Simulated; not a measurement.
# Collinear magnetic orders of KFe2Se2

Does KFe2Se2 prefer parallel or opposed moments?

Calculated with an electronic-structure code; PBEsol with U = 4.5 eV on Fe d; plane-wave spin-polarised DFT, collinear, default PAW files, self-consistent single point.

### 1. Starting point

The structure is tetragonal, space group I4/mmm (No. 139). The conventional cell has a = 3.784 Å, b = 3.784 Å, c = 14.906 Å, α = 90.00°, β = 90.00°, γ = 90.00°. Nearest to K lie 8 Se at 3.40 Å and 4 K at 3.78 Å. Nearest to Fe lie 4 Se at 2.49 Å and 4 Fe at 2.68 Å. Nearest to Se lie 4 Fe at 2.49 Å and 4 K at 3.40 Å. Farther neighbours and most contacts between anions are not listed.

### 2. Run 1 (ferro ++)

The density is converged from the given moments; the state reached depends on that start.

All moments start parallel, the simplest order.

Input file input.yaml:

```yaml
crystal:
  lattice:
    - [-1.891779, 1.891779, 7.453237]
    - [1.891779, -1.891779, 7.453237]
    - [1.891779, 1.891779, -7.453237]
  atoms:
    - { symbol: K, position: [0.0, 0.0, 0.0] }
    - { symbol: Fe, position: [0.75, 0.25, 0.5], spin: 4.0 }
    - { symbol: Fe, position: [0.25, 0.75, 0.5], spin: 4.0 }
    - { symbol: Se, position: [0.641183, 0.641183, 0.0] }
    - { symbol: Se, position: [0.358817, 0.358817, 0.0] }
magnetization:
  spin_polarized: true
kpoints:
  mp_grid: { grid: [10, 10, 10] }
hamiltonian:
  xc: pbesol
  hubbard:
    sites: [{ species: Fe, l: d, u_eff: 4.5 }]
    projectors: ortho-atomic
scf:
  occupations: { method: fermi_dirac, width: 0.05 }
checkpoint:
  write: ground.run
  compress: false
  write_wavefunctions: false
  write_every: 100000
```

Command:

```sh
$ dft run input.yaml --threads 4 --pin off --max-ram 8192MiB --backend cpu --events-out ev --progress --plain --runs-dir out
```

Then come: order 2, typed as antiferro +−; start 3: antiferro q=(0,1/2,0) +−+−; start 4: antiferro q=(0,0,1/2) +−+−; the states side by side; do the couplings give these energies?. Settings of the main run: cutoff 420 eV, 10×10×10 k-mesh, Fermi-Dirac occupations, smearing width 0.05 eV, start orbitals atoms, PAW set soft 2.

In doubt: warnings of the run leave room for a lower electronic state (in some of the runs), so energies may not be the lowest and differences between runs may mislead.

What does the calculation give for the largest site moment in that state, net moment a cell in that state and next state?

The site moments add up to 6.39 μB, near the cell's 6.93 μB; the rest lies between the atoms. Symmetry leaves 3 kinds of site among the 5 atoms, and equivalent atoms carry values of equal size. Of the runs that finished, the ferromagnetic state from the start «ferro ++» lies lowest, with moments up to 3.10 μB, 4.8 meV a magnetic atom below the next, an antiferromagnetic state.

| Quantity | Value |
| --- | --- |
| lowest state found | ferromagnetic (started as ferro ++) |
| largest site moment in that state | 3.10 μB |
| net moment a cell in that state | 6.93 μB |
| next state | antiferromagnetic, 4.80 meV a magnetic atom higher |

A coupling run on the lowest state with moments reads a negative rotation (-158 meV a cell at q = (0.00, 0.00, -0.50) of its cell, a point of a coarse mesh), so another order, collinear or not, may lie lower; for orders in the ranking the self-consistent energies outweigh this reading. The couplings rank the orders otherwise than the self-consistent runs; why was not tested.

Wall times in the study that this comes from, which may hold more runs than are used here (PBEsol+U, spin-polarised, KFe2Se2, cutoff 420 eV), all on 4 threads of Arm Neoverse V2, shared host:

| run | atoms | k-mesh | runs | wall time |
| --- | --- | --- | --- | --- |
| SCF | 5 | 10×10×10 | 2 | 53 s to 3.2 min each |
| SCF | 10 | 10×5×10 | 1 | 96 s |
| SCF | 10 | 10×10×5 | 1 | 46 s |
| SCF, exchange couplings and bands, from a saved state | 5 | 10×10×10 | 1 | 33 min |

Each time is that of one step. Some steps read the files of earlier runs, which need not all be listed here.

[Logs and program files are shortened in this print: banners, set-up blocks, solver, clock and traceback lines can be left out without a mark of their own.]

[Logs are printed without paths, hosts, clocks, repeated set-up lines and the standing remarks that a program may print on its own settings, such as how far it seeks lower states.]

[Hosts, paths, dates, database ids (printed as entryN), source tags and the programs' standing remarks are cut or masked in the printed files.]

[Where a cell is said to come from a database of computed structures, the database is the Materials Project.]
